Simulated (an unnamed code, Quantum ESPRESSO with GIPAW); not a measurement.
# Solid-state NMR of NaH by GIPAW

Wanted: NMR shieldings for each site of NaH.

Method: DFT, PBE, plane-wave PAW (pslibrary 1.0.0 recipes), scalar-relativistic, GIPAW; a patched development version of the program, in Quantum ESPRESSO with GIPAW 8.0dev (patched build).

## Step 1: The starting structure

It takes space group Pm-3m (No. 221, cubic). Conventional cell: a = 2.955 Å, b = 2.955 Å, c = 2.955 Å, α = 90.00°, β = 90.00°, γ = 90.00°. Nearest to Na lie 8 H at 2.56 Å. H has 8 Na at 2.56 Å nearest. Farther neighbours are not listed.

The cell is a computed entry of the Materials Project; it need not be the form that is stable at ambient conditions.

A relaxation of the atoms beforehand (Quantum ESPRESSO with GIPAW) moved none by more than 0.003 Å.

## Step 2: The SCF step

The shielding is a linear response of the occupied states, which this run provides. It is converged far beyond what an energy needs, since the response uses the wavefunctions themselves. No empty states are asked for: the response is solved without them. The mesh has a spacing of 0.27 Å⁻¹ at most. The PAW files were made with ld1.x from the pslibrary 1.0.0 recipes, with GIPAW reconstruction switched on.

File scf.in:

```
&control
  calculation = 'scf'
  prefix = 'x'
  outdir = './tmp/'
  pseudo_dir = './'
/
&system
  ibrav = 0
  nat = 2
  ntyp = 2
  ecutwfc = 75
  ecutrho = 450
  nbnd = 5
/
&electrons
  conv_thr = 1.0d-10
  mixing_beta = 0.7
  electron_maxstep = 100
/
ATOMIC_SPECIES
  Na 22.990 Na.pbe-spn-kjpaw_psl.1.0.0-gipaw.UPF
  H 1.008 H.pbe-kjpaw_psl.1.0.0-gipaw.UPF
CELL_PARAMETERS angstrom
  2.95512400 0.00000000 0.00000000
  0.00000000 2.95512400 0.00000000
  0.00000000 0.00000000 2.95512400
ATOMIC_POSITIONS crystal
  Na 0.00000000 0.00000000 0.00000000
  H 0.50000000 0.50000000 0.50000000
K_POINTS automatic
  8 8 8 1 1 1
```

Command:

```sh
$ mpirun -np 2 pw.x -nk 2 -in scf.in > scf.out
```

What it wrote:

```text
using ibrav=0 with symmetry is DISCOURAGED, use correct ibrav instead

     bravais-lattice index     =            0
     lattice parameter (alat)  =       5.5844  a.u.
     unit-cell volume          =     174.1501 (a.u.)^3
     number of atoms/cell      =            2
     number of atomic types    =            2
     number of electrons       =        10.00
     number of Kohn-Sham states=            5
     kinetic-energy cutoff     =      75.0000  Ry
     charge density cutoff     =     450.0000  Ry
     scf convergence threshold =      1.0E-10
     mixing beta               =       0.7000
     number of iterations used =            8  plain     mixing
     Exchange-correlation= SLA-PW-PBX-PBC
                           (   1   4   3   4   0   0   0)
[...]
Na                9.00    22.99000     Na( 1.00)
     H                 1.00     1.00800     H ( 1.00)

     48 Sym. Ops., with inversion, found
[...]
number of k points=    20
[...]
Dense  grid:    28113 G-vectors     FFT dimensions: (  40,  40,  40)

     Smooth grid:    15275 G-vectors     FFT dimensions: (  32,  32,  32)

     Initial potential from superposition of free atoms

     starting charge       9.9937, renormalised to      10.0000
     Starting wfcs are    6 randomized atomic wfcs

     Self-consistent Calculation

     iteration #  1     ecut=    75.00 Ry     beta= 0.70
     Davidson diagonalization with overlap
     ethr =  1.00E-02,  avg # of iterations =  1.1

     total energy              =    -110.37681303 Ry
     estimated scf accuracy    <       0.11714826 Ry

     iteration #  2     ecut=    75.00 Ry     beta= 0.70
     Davidson diagonalization with overlap
     ethr =  1.17E-03,  avg # of iterations =  3.5

     total energy              =    -110.41790170 Ry
     estimated scf accuracy    <       0.00399688 Ry

     iteration #  3     ecut=    75.00 Ry     beta= 0.70
     Davidson diagonalization with overlap
     ethr =  4.00E-05,  avg # of iterations =  4.0

     total energy              =    -110.42073454 Ry
     estimated scf accuracy    <       0.00040336 Ry

[...]
total energy              =    -110.42097242 Ry
[...]
iteration # 11     ecut=    75.00 Ry     beta= 0.70
     Davidson diagonalization with overlap
     ethr =  6.15E-11,  avg # of iterations =  3.8

     total energy              =    -110.42097243 Ry
     estimated scf accuracy    <          1.5E-10 Ry

     iteration # 12     ecut=    75.00 Ry     beta= 0.70
     Davidson diagonalization with overlap
     ethr =  1.47E-12,  avg # of iterations =  5.4

     End of self-consistent calculation
     [one-electron energies left out]

!    total energy              =    -110.42097243 Ry
     total all-electron energy =      -326.039397 Ry
     estimated scf accuracy    <          8.5E-12 Ry

     The total energy is the sum of the following terms:
     one-electron contribution =     -77.31776034 Ry
     hartree contribution      =      41.76075851 Ry
     xc contribution           =     -15.45674514 Ry
     ewald contribution        =     -44.24725053 Ry
     one-center paw contrib.   =     -15.15997492 Ry

     convergence has been achieved in  12 iterations
[...]
JOB DONE.
```

Run time: 3 s. Hardware: 2 MPI ranks of Arm Neoverse V2, shared host; peak memory 0.13 GiB.

It converged in 12 cycles to an estimated accuracy of 8e-12 Ry, on 20 irreducible k-points.

## Step 3: Shieldings

The job finds the current that a weak uniform field induces (applied as a long wave, q_gipaw) and the field that this current makes at each nucleus. On atoms with p or d valence electrons much of the paramagnetic part arises close to the nucleus, where the PAW partial waves rebuild the true states. pawproj makes the reconstruction use the PAW data sets' own projectors.

File nmr.in:

```
&inputgipaw
  job = 'nmr'
  prefix = 'x'
  tmp_dir = './tmp/'
  restart_mode = 'from_scratch'
  verbosity = 'low'
  q_gipaw = 0.01
  spline_ps = .true.
  conv_threshold = 1.0d-14
  use_nmr_macroscopic_shape = .true.
  pawproj(1) = .true.
  pawproj(2) = .true.
/
```

Command:

```sh
$ mpirun -np 2 gipaw.x -nk 2 -in nmr.in > nmr.out
```

What it wrote:

```text
[banner, memory and clock lines left out]
[a note of our patched build left out]

     Parallelizing q-star over 1 images

     IMPORTANT: XC functional enforced from input :
     Exchange-correlation= PBE
                           (   1   4   3   4   0   0   0)
     Any further DFT definition will be discarded
     Please, verify this is what you really want
[...]
projs nearly linearly dependent: l=0  n1,n2= 1, 2  s=  0.99968852
[...]
alpha_pv=    104.8738 eV

     spline_ps is .false., expect some extrapolation errors

     q-space interpolation up to    90.00 Rydberg

     GIPAW job: nmr
     NMR macroscopic correction: yes
             0.6667          0.0000          0.0000
             0.0000          0.6667          0.0000
             0.0000          0.0000          0.6667
[...]
Computing the magnetic susceptibility     isolve=0    ethr=  0.1000E-13
     Starting from scratch
     k-point #    1 of    10      pool #  1    cpu time:       0.6
     cdiaghg: 1 of 15 basis vectors are nearly dependent and left out; further cases are not reported
[...]
cdiaghg: 1 of 11 basis vectors are nearly dependent and left out; further cases are not reported
     cdiaghg: 1 of 11 basis vectors are nearly dependent and left out; further cases are not reported
[...]
End of magnetic susceptibility calculation

     f-sum rule (1st term):
            -7.3092          0.0000          0.0000
             0.0000         -7.3092          0.0000
             0.0000          0.0000         -7.3092

     f-sum rule (2nd term):
            -0.3960          0.0000          0.0000
             0.0000         -0.3960          0.0000
             0.0000          0.0000         -0.3960

     f-sum rule (should be    -7.7083):
            -7.7052          0.0000          0.0000
             0.0000         -7.7052          0.0000
             0.0000          0.0000         -7.7052

[... susceptibilities left out ...]
     Contributions to the NMR chemical shifts: -------------------------------

     Macroscopic shape contribution in ppm:                    2.16
             2.1612         -0.0000         -0.0000
            -0.0000          2.1612         -0.0000
            -0.0000         -0.0000          2.1612

     Core contribution in ppm:

     Atom  1  Na  pos: (  0.000000  0.000000  0.000000)  core sigma:         377.27
     Atom  2  H   pos: (  0.500000  0.500000  0.500000)  core sigma:           0.00

     Bare contribution in ppm:

     Atom  1  Na  pos: (  0.000000  0.000000  0.000000)  bare sigma:         131.38
[...]
Atom  2  H   pos: (  0.500000  0.500000  0.500000)  bare sigma:          18.80
[...]
Diamagnetic contribution in ppm:

     Atom  1  Na  pos: (  0.000000  0.000000  0.000000)  dia sigma:         108.29
[...]
Atom  2  H   pos: (  0.500000  0.500000  0.500000)  dia sigma:           0.93
[...]
Paramagnetic contribution in ppm:

     Atom  1  Na  pos: (  0.000000  0.000000  0.000000)  para sigma:         630.09
[...]
Atom  2  H   pos: (  0.500000  0.500000  0.500000)  para sigma:           0.00
[...]
Paramagnetic US occ-occ contribution in ppm:

     Atom  1  Na  pos: (  0.000000  0.000000  0.000000)  para_oo sigma:          -2.12
[...]
Atom  2  H   pos: (  0.500000  0.500000  0.500000)  para_oo sigma:           0.00
[...]
Paramagnetic US L_R Q_R contribution in ppm:

     Atom  1  Na  pos: (  0.000000  0.000000  0.000000)  para_lq sigma:        -667.40
[...]
Atom  2  H   pos: (  0.500000  0.500000  0.500000)  para_lq sigma:           0.00
[...]
Total NMR chemical shifts in ppm: ---------------------------------------
     (adopting the Simpson convention for anisotropy and asymmetry)-----------

     Atom  1  Na  pos: (  0.000000  0.000000  0.000000)  Total sigma:         579.67
           579.6687         -0.0000         -0.0000
            -0.0000        579.6687         -0.0000
             0.0000          0.0000        579.6687

     Na      1    anisotropy:      0.00    eta:    0.0000
[...]
Atom  2  H   pos: (  0.500000  0.500000  0.500000)  Total sigma:          21.89
            21.8888         -0.0000          0.0000
            -0.0000         21.8888         -0.0000
             0.0000         -0.0000         21.8888

     H       2    anisotropy:      0.00    eta:    0.0000
[...]
```

Elapsed: 16 s, on 2 MPI ranks; peak memory 0.12 GiB.

The f-sum rule is met to 0.0031 of 7.7 (0.04 %). Converged shieldings require that this miss be small, but a small miss does not prove them.

From the symmetric part of each tensor, with principal values σ11 ≤ σ22 ≤ σ33: σ_iso is their mean, the span is σ33 − σ11 and the skew 3(σ_iso − σ22)/span. (gipaw.x prints an anisotropy in another convention.)

```csv
site,atom no.,atoms in cell,σ_iso (ppm),span (ppm),skew
Na,1,1,577.5,0.0,-
H,2,1,19.73,0.00,-
```

The printed totals hold a macroscopic shape term of 2.2 ppm, which is taken off the shieldings here and below (some reference lines add a sphere's term back, as they say). It is the term of a spherical sample, from the valence susceptibility, a rough estimate, since the susceptibility converges slowly and lacks part of the PAW terms. Differences within the crystal don't depend on it, but shieldings of different compounds can't be compared to better than a few ppm without it.

Na and H sit on cubic site symmetry, where the tensor must be isotropic.

The quadrupolar nuclei (23Na and 2H) sit on sites where the field gradient vanishes by symmetry, so they have no quadrupolar coupling.

## Step 4: From shieldings to shifts

Covalently bonded atoms count as neighbours within 1.18 times the sum of their radii. Otherwise a cation's neighbours lie within 1.2 times its shortest bond (1.3 for large cations, each anion's radius taken off where they differ), and an anion's are the cations that count it.

```csv
site,atom no.,atoms in cell,surroundings,bonds (Å),σ_iso (ppm)
Na,1,1,NaH8,2.559,577.5
H,2,1,bound to Na8,2.559,19.73
```

## Step 5: Other settings and structures

Each row names what was changed: another file of one element tests how much hangs on the way the file is built; the other centring of the mesh tests the sampling; another functional shows how far the paramagnetic term hangs on the exchange-correlation form; GIPAW's default projectors test the reconstruction.

Changes of σ_iso (ppm) against the run above (PBE, cutoffs 75 and 450 Ry, mesh 8×8×8, 37 s). Times are CPU times of pw.x and gipaw.x together, on 2 MPI ranks of Arm Neoverse V2, shared host; on a shared host they are rough.

```csv
run,CPU time,f-sum miss,Na,H
file Na.pbe-spnl-kjpaw,33 s,0.0037,+3.2,-0.02
mesh through Γ,66 s,0.0066,-1.9,+0.05
Wu-Cohen,38 s,0.0038,+0.6,-0.50
GIPAW's own projectors,37 s,0.0031,-12.3,+0.00
```

The largest move is -12.3 ppm, on Na, from GIPAW's own projectors.

## Step 6: Results

```yaml
23na_shielding_without_shape_term: 577.5 ppm
1h_shielding_without_shape_term: 19.73 ppm
```

**Reading.** 23Na has one site (NaH8), with isotropic shielding 577.5 ppm (shape term left out). A shift needs a reference, δ = σ_ref − σ, fixed on measured compounds; for 23Na of this kind at this level too few were at hand, or they scattered too widely about a line, so none is given. A finer mesh and a higher cutoff were not carried through on these files; the other centring of the mesh moves shieldings by 1.9 ppm at most, a guide to the sampling error. The largest change with the functional is 0.6 ppm in absolute shielding; part of that drops out once each functional has its own reference line. Hydrogen's values are less sure: the bulk susceptibility matters on its narrow scale, and it is treated as a fixed classical nucleus at 0 K. This build of gipaw.x prints that it is not audited and that its numbers are no references by themselves. It also reports spline_ps as false although the input sets it; why was not traced.

[Banner, clock, file and message-heading lines were taken out of the pw.x and gipaw.x logs.]

[Logs are printed without paths, hosts, clocks, repeated set-up lines and the standing remarks that a program may print on its own settings, such as how far it seeks lower states.]

[Hosts, paths, dates, database ids (printed as entryN), source tags and the programs' standing remarks are cut or masked in the printed files.]

[Where no reference line passes its bar on scatter, no shift is given, so a measured shift of this compound may stand uncompared.]
